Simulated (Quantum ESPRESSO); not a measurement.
# Y L₃ ELNES/XANES of YB2 (P6/mmm) from DFT

What does one-electron theory with a core hole give for the Y L₃ edge of YB2 (P6/mmm)?

Program: Quantum ESPRESSO 7.5. Level of theory: X-ray absorption near-edge structure, plane-wave PAW LDA, one-electron final states by a Lanczos continued fraction. Results are calculated unless marked as measured.

**1. Set-up**

It takes space group P6/mmm (No. 191, hexagonal). The conventional cell has a = 3.304 Å, b = 3.304 Å, c = 3.846 Å, α = 90.00°, β = 90.00°, γ = 120.00°. Nearest to Y lie 12 B at 2.71 Å. Nearest to B lie 3 B at 1.91 Å and 6 Y at 2.71 Å. Farther neighbours are not listed.

**2. Ground state of the crystal**

The ground state comes first: it tells whether the system has a gap, which decides how the excited electron is treated.

Contents of scf.in:

```
&control
   calculation='scf', prefix='x', pseudo_dir='../pp', outdir='tmp', tprnfor=.true.
/
&system
   ibrav=0, nat=3, ntyp=2, nbnd=13
   ecutwfc=43, ecutrho=420
   occupations='smearing', smearing='mv', degauss=0.015
/
&electrons
   conv_thr=3.0e-08, electron_maxstep=120
   mixing_beta=0.5
/
ATOMIC_SPECIES
Y3 1.0 Y.lda-spn-kjpaw.UPF
B 1.0 B.lda-n-kjpaw.UPF
CELL_PARAMETERS angstrom
  3.30420000 0.00000000 0.00000000
  -1.65210000 2.86152114 0.00000000
  0.00000000 0.00000000 3.84650000
ATOMIC_POSITIONS crystal
Y3   0.00000000 0.00000000 0.00000000
B    0.66666667 0.33333333 0.50000000
B    0.33333333 0.66666667 0.50000000
K_POINTS automatic
9 9 7 0 0 0
```

Contents of Y.lda-spn-kjpaw.ld1.in:

```
&input
   title='Y', zed=39., rel=1, iswitch=3, dft='PZ',
   config='[Kr] 5s2 5p0 4d1'
/
&inputp
   file_pseudopw='Y.lda-spn-kjpaw.UPF', author='',
   lpaw=.true.,
   pseudotype=3,
   lloc=-1,
   rcloc=1.6,
   which_augfun='PSQ',
   rmatch_augfun_nc=.true.,
   nlcc=.true.,
   new_core_ps=.true.,
   rcore=1.2,
   tm=.true.,
   lgipaw_reconstruction=.true., use_paw_as_gipaw=.true.
/
6
4S  1  0  2.00  0.00  1.20  1.40  0.0
5S  2  0  2.00  0.00  1.20  1.40  0.0
4P  2  1  6.00  0.00  1.30  1.60  0.0
5P  3  1  0.00  0.00  1.30  1.60  0.0
4D  3  2  1.00  0.00  1.20  1.80  0.0
4D  3  2  0.00  0.50  1.20  1.80  0.0
```

Contents of B.lda-n-kjpaw.ld1.in:

```
&input
   title='B', zed=5., rel=1, iswitch=3, dft='PZ',
   config='[He] 2s2 2p1'
/
&inputp
   file_pseudopw='B.lda-n-kjpaw.UPF', author='',
   lpaw=.true.,
   pseudotype=3,
   lloc=-1,
   rcloc=1.2,
   which_augfun='PSQ',
   rmatch_augfun_nc=.true.,
   nlcc=.true.,
   new_core_ps=.true.,
   rcore=0.9,
   tm=.true.,
   lgipaw_reconstruction=.true., use_paw_as_gipaw=.true.
/
4
2S  1  0  2.00  0.00  1.00  1.20  0.0
2S  1  0  0.00  3.00  1.00  1.20  0.0
2P  2  1  1.00  0.00  1.00  1.40  0.0
2P  2  1  0.00  1.50  1.00  1.40  0.0
```

Launch:

```
$ OMP_NUM_THREADS=1 mpirun --oversubscribe --bind-to none -np 4 pw.x -nk 4 -in scf.in > scf.out
```

The program printed:

```text
     [... banner and references ...]
using ibrav=0 with symmetry is DISCOURAGED, use correct ibrav instead

     G-vector sticks info
     --------------------

     Using Slab Decomposition

     bravais-lattice index     =            0
     lattice parameter (alat)  =       6.2440  a.u.
     unit-cell volume          =     245.4289 (a.u.)^3
     number of atoms/cell      =            3
     number of atomic types    =            2
     number of electrons       =        17.00
     number of Kohn-Sham states=           13
     kinetic-energy cutoff     =      43.0000  Ry
     charge density cutoff     =     420.0000  Ry
     scf convergence threshold =      3.0E-08
     mixing beta               =       0.5000
     number of iterations used =            8  plain     mixing
     Exchange-correlation= SLA  PZ   NOGX NOGC
                           (   1   1   0   0   0   0   0)

     celldm(1)=   6.244033  celldm(2)=   0.000000  celldm(3)=   0.000000
     celldm(4)=   0.000000  celldm(5)=   0.000000  celldm(6)=   0.000000

     crystal axes: (cart. coord. in units of alat)
               a(1) = (   1.000000   0.000000   0.000000 )
               a(2) = (  -0.500000   0.866025   0.000000 )
               a(3) = (   0.000000   0.000000   1.164124 )

     reciprocal axes: (cart. coord. in units 2 pi/alat)
               b(1) = (  1.000000  0.577350 -0.000000 )
               b(2) = (  0.000000  1.154701  0.000000 )
               b(3) = (  0.000000 -0.000000  0.859015 )

     ../pp/Y.lda-spn-kjpaw.UPF
     Pseudo is Projector augmented-wave + core cor, Zval = 11.0
     Shape of augmentation charge: PSQ
     Using radial grid of 1223 points,  6 beta functions with:
                l(1) =   0
                l(2) =   0
                l(3) =   1
                l(4) =   1
                l(5) =   2
                l(6) =   2
     Q(r) pseudized with 0 coefficients

     ../pp/B.lda-n-kjpaw.UPF
     Pseudo is Projector augmented-wave + core cor, Zval =  3.0
     Shape of augmentation charge: PSQ
     Using radial grid of 1059 points,  4 beta functions with:
                l(1) =   0
                l(2) =   0
                l(3) =   1
                l(4) =   1
     Q(r) pseudized with 0 coefficients

     atomic species   valence    mass     pseudopotential
     Y3               11.00     1.00000     Y ( 1.00)
     B                 3.00     1.00000     B ( 1.00)

     24 Sym. Ops., with inversion, found

   Cartesian axes

     site n.     atom                  positions (alat units)
         1        Y3     tau(   1) = (   0.0000000   0.0000000   0.0000000  )
         2        B      tau(   2) = (   0.5000000   0.2886751   0.5820622  )
         3        B      tau(   3) = (  -0.0000000   0.5773503   0.5820622  )

     number of k points=    48  Marzari-Vanderbilt smearing, width (Ry)=  0.0150
                       cart. coord. in units 2pi/alat
        k(    1) = (   0.0000000   0.0000000   0.0000000), wk =   0.0035273
        k(    2) = (   0.0000000   0.0000000   0.1227164), wk =   0.0070547
        k(    3) = (   0.0000000   0.0000000   0.2454328), wk =   0.0070547
        k(    4) = (   0.0000000   0.0000000   0.3681492), wk =   0.0070547
        k(    5) = (   0.0000000   0.1283001   0.0000000), wk =   0.0211640
[...]
k(   46) = (   0.3333333   0.5773503   0.1227164), wk =   0.0141093
        k(   47) = (   0.3333333   0.5773503   0.2454328), wk =   0.0141093
        k(   48) = (   0.3333333   0.5773503   0.3681492), wk =   0.0141093

     Dense  grid:    35753 G-vectors     FFT dimensions: (  45,  45,  48)

     Smooth grid:     9253 G-vectors     FFT dimensions: (  27,  27,  32)

     Initial potential from superposition of free atoms

     starting charge      16.9961, renormalised to      17.0000
     Starting wfcs are   21 randomized atomic wfcs
     Checking if some PAW data can be deallocated...

     per-process dynamical memory:    33.9 Mb

     Self-consistent Calculation

     iteration #  1     ecut=    43.00 Ry     beta= 0.50
     Davidson diagonalization with overlap
     ethr =  1.00E-02,  avg # of iterations =  2.0

     total energy              =    -296.91652289 Ry
     estimated scf accuracy    <       0.23518642 Ry

     iteration #  2     ecut=    43.00 Ry     beta= 0.50
     Davidson diagonalization with overlap
     ethr =  1.38E-03,  avg # of iterations =  2.2

     total energy              =    -296.97638210 Ry
     estimated scf accuracy    <       0.02614176 Ry

     iteration #  3     ecut=    43.00 Ry     beta= 0.50
     Davidson diagonalization with overlap
     ethr =  1.54E-04,  avg # of iterations =  1.9

     total energy              =    -296.98228280 Ry
     estimated scf accuracy    <       0.00146159 Ry

     iteration #  4     ecut=    43.00 Ry     beta= 0.50
     Davidson diagonalization with overlap
     ethr =  8.60E-06,  avg # of iterations =  4.9

     total energy              =    -296.98240812 Ry
     estimated scf accuracy    <       0.00005770 Ry

     iteration #  5     ecut=    43.00 Ry     beta= 0.50
     Davidson diagonalization with overlap
     ethr =  3.39E-07,  avg # of iterations =  3.1

     total energy              =    -296.98241523 Ry
     estimated scf accuracy    <       0.00000261 Ry

     iteration #  6     ecut=    43.00 Ry     beta= 0.50
     Davidson diagonalization with overlap
     ethr =  1.54E-08,  avg # of iterations =  2.6

     total energy              =    -296.98241563 Ry
     estimated scf accuracy    <       0.00000008 Ry

     iteration #  7     ecut=    43.00 Ry     beta= 0.50
     Davidson diagonalization with overlap
     ethr =  4.81E-10,  avg # of iterations =  2.9

     End of self-consistent calculation

          k = 0.0000 0.0000 0.0000 (  1167 PWs)   bands (ev):

   -29.1229  -9.3109  -8.7835  -8.7835   1.3293  10.6889  11.1405  11.1405
    11.2020  17.1901  17.2067  17.2067  17.5903

          k = 0.0000 0.0000 0.1227 (  1173 PWs)   bands (ev):

   -29.1203  -9.3774  -8.7799  -8.7799   1.5881   9.4469  11.2817  11.2817
    12.4020  16.2133  16.2133  16.7470  16.7470

          k = 0.0000 0.0000 0.2454 (  1179 PWs)   bands (ev):

   -29.1146  -9.5216  -8.7717  -8.7717   2.2481   8.0427  11.6680  11.6680
    13.7691  15.1342  15.1342  15.7547  15.7548

          k = 0.0000 0.0000 0.3681 (  1180 PWs)   bands (ev):

   -29.1100  -9.6325  -8.7651  -8.7651   2.9251   7.0160  12.1105  12.1105
    14.5803  14.5803  14.8364  14.9018  14.9018

          k = 0.0000 0.1283 0.0000 (  1161 PWs)   bands (ev):

   -29.1077  -9.2867  -8.9208  -8.8123   1.5601  10.4059  10.5353  11.0720
    11.4716  16.0970  16.7857  17.4135  17.6777

[...]
k = 0.3333 0.5774 0.1227 (  1173 PWs)   bands (ev):

   -28.9725  -9.5252  -9.5252  -9.1177   5.7074   5.7074   7.3131  11.0480
    11.0480  15.6137  15.6138  17.3386  21.0083

          k = 0.3333 0.5774 0.2454 (  1161 PWs)   bands (ev):

   -28.9675  -9.5039  -9.5039  -9.2174   5.3646   5.3646   7.9527  11.0345
    11.0345  17.0339  17.0339  17.6636  20.2871

          k = 0.3333 0.5774 0.3681 (  1158 PWs)   bands (ev):

   -28.9635  -9.4866  -9.4866  -9.2954   5.1141   5.1141   8.5350  11.0417
    11.0417  17.8067  18.7373  18.7374  19.7918

     the Fermi energy is    11.8122 ev

!    total energy              =    -296.98241566 Ry
     total all-electron energy =     -6861.784267 Ry
     estimated scf accuracy    <       0.00000002 Ry
     smearing contrib. (-TS)   =       0.00002291 Ry
     internal energy E=F+TS    =    -296.98243857 Ry

     The total energy is F=E-TS. E is the sum of the following terms:
     one-electron contribution =      -1.31143200 Ry
     hartree contribution      =      10.37452491 Ry
     xc contribution           =     -23.76995998 Ry
     ewald contribution        =     -79.44946725 Ry
     one-center paw contrib.   =    -202.82610426 Ry

     convergence has been achieved in   7 iterations

     Forces acting on atoms (cartesian axes, Ry/au):

     atom    1 type  1   force =    -0.00000000    0.00000000   -0.00000000
     atom    2 type  2   force =    -0.00000000   -0.00000000    0.00000000
     atom    3 type  2   force =     0.00000000    0.00000000    0.00000000

     Total force =     0.000000     Total SCF correction =     0.000000

     XML data file, charge density, pseudopotentials, collected wavefunctions

=------------------------------------------------------------------------------=
   JOB DONE.
=------------------------------------------------------------------------------=
```

Elapsed: 5.3 s, on 4 MPI ranks of Intel Xeon Platinum 8259CL at 2.50GHz (Skylake/Cascade Lake), shared host; peak memory 0.09 GiB.

Absorbing atoms carry a label of their own (element plus a letter or digit), as the spectrum program needs them as separate species.

The mesh shows no gap, so the system is treated as a metal and the core electron is put at the Fermi level (neutral cell).

**3. Spectrum without a core hole, Y atom 1**

This cheap baseline ignores the attraction of the hole: it shows the absorber's empty states as they are in the ground state.

The absorber has 12 B at 2.71 Å (12-fold, site symmetry 6/mmm).

Contents of xspectra.in:

```
&input_xspectra
   calculation='xanes_dipole', edge='L3'
   prefix='x', outdir='tmp', xiabs=1, xe0=11.8122
   xonly_plot=.false., x_save_file='xanes.sav'
   xniter=3000, xcheck_conv=20, xerror=0.005
   xcoordcrys=.false., xepsilon(1)=1, xepsilon(2)=0, xepsilon(3)=0
/
&plot
   xnepoint=413, xemin=-10, xemax=45, terminator=.true., cut_occ_states=.true.
   xgamma=0.4
/
&pseudos
   filecore='../Y.wfc'
/
&cut_occ
   cut_desmooth=0.1, cut_stepl=0.05, cut_stepu=0.05, cut_ierror=1e-5
/
8 8 6 0 0 0
```

Launch:

```
$ OMP_NUM_THREADS=1 mpirun --oversubscribe --bind-to none -np 4 xspectra.x -nk 4 -in xspectra.in > xspectra.out
```

The program printed:

```text
     [... banner and references ...]
Reading input_file

     calculation: xanes_dipole

     xepsilon  [cartesian coordinates]:   1.000000   0.000000   0.000000

     xonly_plot: FALSE
        => complete calculation: Lanczos + spectrum plot

     filecore (core-wavefunction file): ../Y.wfc

     main plot parameters:
        cut_occ_states: TRUE
        gamma_mode:  constant
        -> using xgamma [eV]:  0.40
        xemin [eV]: -10.00
        xemax [eV]:  45.00
        xnepoint:  413
        xe0 [eV]:  11.812200 (energy zero read in input file)

[...]
Results of STEP 1 successfully written in x_save_file
     x_save_file name:
     ->  xanes.sav
     x_save_file version:  2

     ... End STEP 1 ...

     ... Begin STEP 2 ...

     The spectrum is calculated using the following parameters:
        xe0 [eV]:   11.8122
        the occupied states are elimintate from the spectrum
        xemin [eV]: -10.00
        xemax [eV]:  45.00
        xnepoint:  413
        constant broadening parameter [eV]:    0.400
        Core level energy [eV]:  -2080.
         (from electron binding energy of neutral atoms in X-ray data booklet)

     Cross-section successfully written in xanes.dat

     ... End STEP 2 ...

                                END JOB XSpectra
```

Wall time 99 s (4 MPI ranks); peak memory 0.1 GiB; 6.6 min of CPU time.

The core hole lives too briefly for so narrow a line (tabulated full width 1.5 eV). The run keeps xgamma small, and the tables are broadened afterwards: Lorentzian half width 0.75 eV up to 4 eV, rising linearly to 1.75 eV at 25 eV (not a setting of the program: the run's 0.4 eV curve was folded afterwards with a further Lorentzian).

The Y L₃ spectrum, Y atom 1, no core hole (energy from the energy zero of the input (xe0, at the border of filled and empty states); intensity scaled to a mean of 1 over the first 20 eV; folded afterwards to Lorentzian half width 0.75 eV up to 4 eV, rising linearly to 1.75 eV at 25 eV; the points at xe0, where the cut of filled states can leave a spike, are interpolated; polarised curves are means over the symmetry-equivalent atoms):

```
E (eV)  isotropic  ε ⊥ c  ε ∥ c
  -2.0       0.10   0.10   0.10
  -1.4       0.12   0.12   0.13
  -0.8       0.17   0.17   0.17
  -0.2       0.26   0.25   0.27
   0.4       0.37   0.37   0.39
   1.0       0.42   0.41   0.44
   1.6       0.47   0.46   0.48
   2.2       0.60   0.59   0.63
   2.8       0.80   0.78   0.85
   3.4       1.00   0.99   1.02
   4.0       1.20   1.20   1.20
   4.6       1.47   1.48   1.47
   5.2       1.72   1.70   1.77
   5.8       1.96   1.93   2.01
   6.4       2.09   2.09   2.09
   7.0       2.11   2.13   2.07
   7.6       2.02   2.03   1.99
   8.2       1.85   1.86   1.85
   8.8       1.65   1.65   1.64
   9.4       1.39   1.38   1.39
  10.0       1.22   1.19   1.28
  10.6       1.12   1.08   1.22
  11.2       1.04   0.99   1.14
  11.8       0.95   0.92   1.02
  12.4       0.84   0.82   0.87
  13.0       0.71   0.71   0.71
  13.6       0.62   0.63   0.59
  14.2       0.56   0.58   0.51
  14.8       0.53   0.57   0.47
  15.4       0.53   0.56   0.46
  16.0       0.54   0.57   0.47
  16.6       0.55   0.58   0.49
  17.2       0.57   0.60   0.51
  17.8       0.58   0.60   0.53
  18.4       0.59   0.61   0.55
  19.0       0.59   0.60   0.56
  19.6       0.58   0.59   0.55
  20.2       0.56   0.57   0.54
  20.8       0.55   0.56   0.53
  21.4       0.55   0.56   0.53
  22.0       0.57   0.57   0.56
  22.6       0.60   0.60   0.59
  23.2       0.62   0.62   0.61
  23.8       0.63   0.64   0.62
  24.4       0.65   0.66   0.62
  25.0       0.66   0.67   0.63
  25.6       0.68   0.69   0.67
  26.2       0.71   0.70   0.72
  26.8       0.72   0.70   0.77
  27.4       0.72   0.68   0.79
  28.0       0.71   0.67   0.80
  28.6       0.71   0.67   0.80
  29.2       0.71   0.67   0.80
  29.8       0.71   0.67   0.80
  30.4       0.71   0.67   0.79
  31.0       0.70   0.66   0.78
  31.6       0.69   0.65   0.76
```

Main maxima below 30 eV (height): 6.8 eV (2.12) and 27.0 eV (0.72). At an L edge the dipole rule selects empty d (and weakly s) states on the absorber, and the strong line at the onset measures the empty part of its d band.

**4. Reference energy of the supercell**

The photon energy needs a difference of total energies, so the cell and mesh of the coming hole run are first run without a hole.

Contents of scf.in:

```
&control
   calculation='scf', prefix='x', pseudo_dir='../pp', outdir='tmp', tprnfor=.true.
/
&system
   ibrav=0, nat=18, ntyp=2, nbnd=63
   ecutwfc=43, ecutrho=420
   occupations='smearing', smearing='mv', degauss=0.015
/
&electrons
   conv_thr=1.8e-07, electron_maxstep=120
   mixing_beta=0.5
/
ATOMIC_SPECIES
Y 1.0 Y.lda-spn-kjpaw.UPF
B 1.0 B.lda-n-kjpaw.UPF
CELL_PARAMETERS angstrom
  -4.95630000 2.86152114 0.00000000
  -4.95630000 -2.86152114 0.00000000
  0.00000000 0.00000000 7.69300000
ATOMIC_POSITIONS crystal
Y    0.00000000 0.00000000 0.00000000
Y    0.33333333 0.33333333 0.00000000
Y    0.00000000 0.00000000 0.50000000
Y    0.66666667 0.66666667 0.00000000
Y    0.33333333 0.33333333 0.50000000
Y    0.66666667 0.66666667 0.50000000
B    0.00000000 0.66666667 0.25000000
B    0.33333333 0.00000000 0.25000000
B    0.00000000 0.66666667 0.75000000
B    0.66666667 0.33333333 0.25000000
B    0.33333333 0.00000000 0.75000000
B    0.66666667 0.33333333 0.75000000
B    0.33333333 0.66666667 0.25000000
B    0.66666667 0.00000000 0.25000000
B    0.33333333 0.66666667 0.75000000
B    0.00000000 0.33333333 0.25000000
B    0.66666667 0.00000000 0.75000000
B    0.00000000 0.33333333 0.75000000
K_POINTS automatic
5 5 4 0 0 0
```

Launch:

```
$ OMP_NUM_THREADS=1 mpirun --oversubscribe --bind-to none -np 4 pw.x -nk 4 -in scf.in > scf.out
```

The program printed:

```text
     [... banner and references ...]
[banner, memory and clock lines left out]
Found identity + (  0.3333  0.3333  0.0000) symmetry
     This is a supercell, fractional translations are disabled
     using ibrav=0 with symmetry is DISCOURAGED, use correct ibrav instead

     G-vector sticks info

     bravais-lattice index     =            0
     lattice parameter (alat)  =      10.8150  a.u.
     unit-cell volume          =    1472.5731 (a.u.)^3
[...]
atom    3 type  1   force =    -0.00000000    0.00000000   -0.00000000
[...]
atom   17 type  2   force =    -0.00000649    0.00000375   -0.00001098
     atom   18 type  2   force =     0.00000649    0.00000375   -0.00001098

     Total force =     0.000046     Total SCF correction =     0.000462
     SCF correction compared to forces is large: reduce conv_thr to get better values

     XML data file, charge density, pseudopotentials, collected wavefunctions
[key lines of the parts left out:]
!    total energy              =   -1781.89416769 Ry
the Fermi energy is    11.8814 ev
convergence has been achieved in   9 iterations
```

Run time: 59 s. Hardware: 4 MPI ranks; peak memory 0.37 GiB; 3.9 min of CPU time.

Reference energy: -560155.982 eV with the cores included.

(Continued in part 2 of 4.)

[Banner, clock and machine lines of the logs are left out without a mark of their own.]

[Logs are printed without paths, hosts, clocks, repeated set-up lines and the standing remarks that a program may print on its own settings, such as how far it seeks lower states.]

[Hosts, paths, dates, database ids (printed as entryN), source tags and the programs' standing remarks are cut or masked in the printed files.]

[Lists of maxima count a maximum above −3 eV only where it reaches 4 % of the highest in the window and stands out from its surroundings by 2 % of it (1.5 % where it reaches 55 %); shoulders and weaker maxima are passed over, and of the rest the first, up to two pre-edge ones and the few strongest are named.]
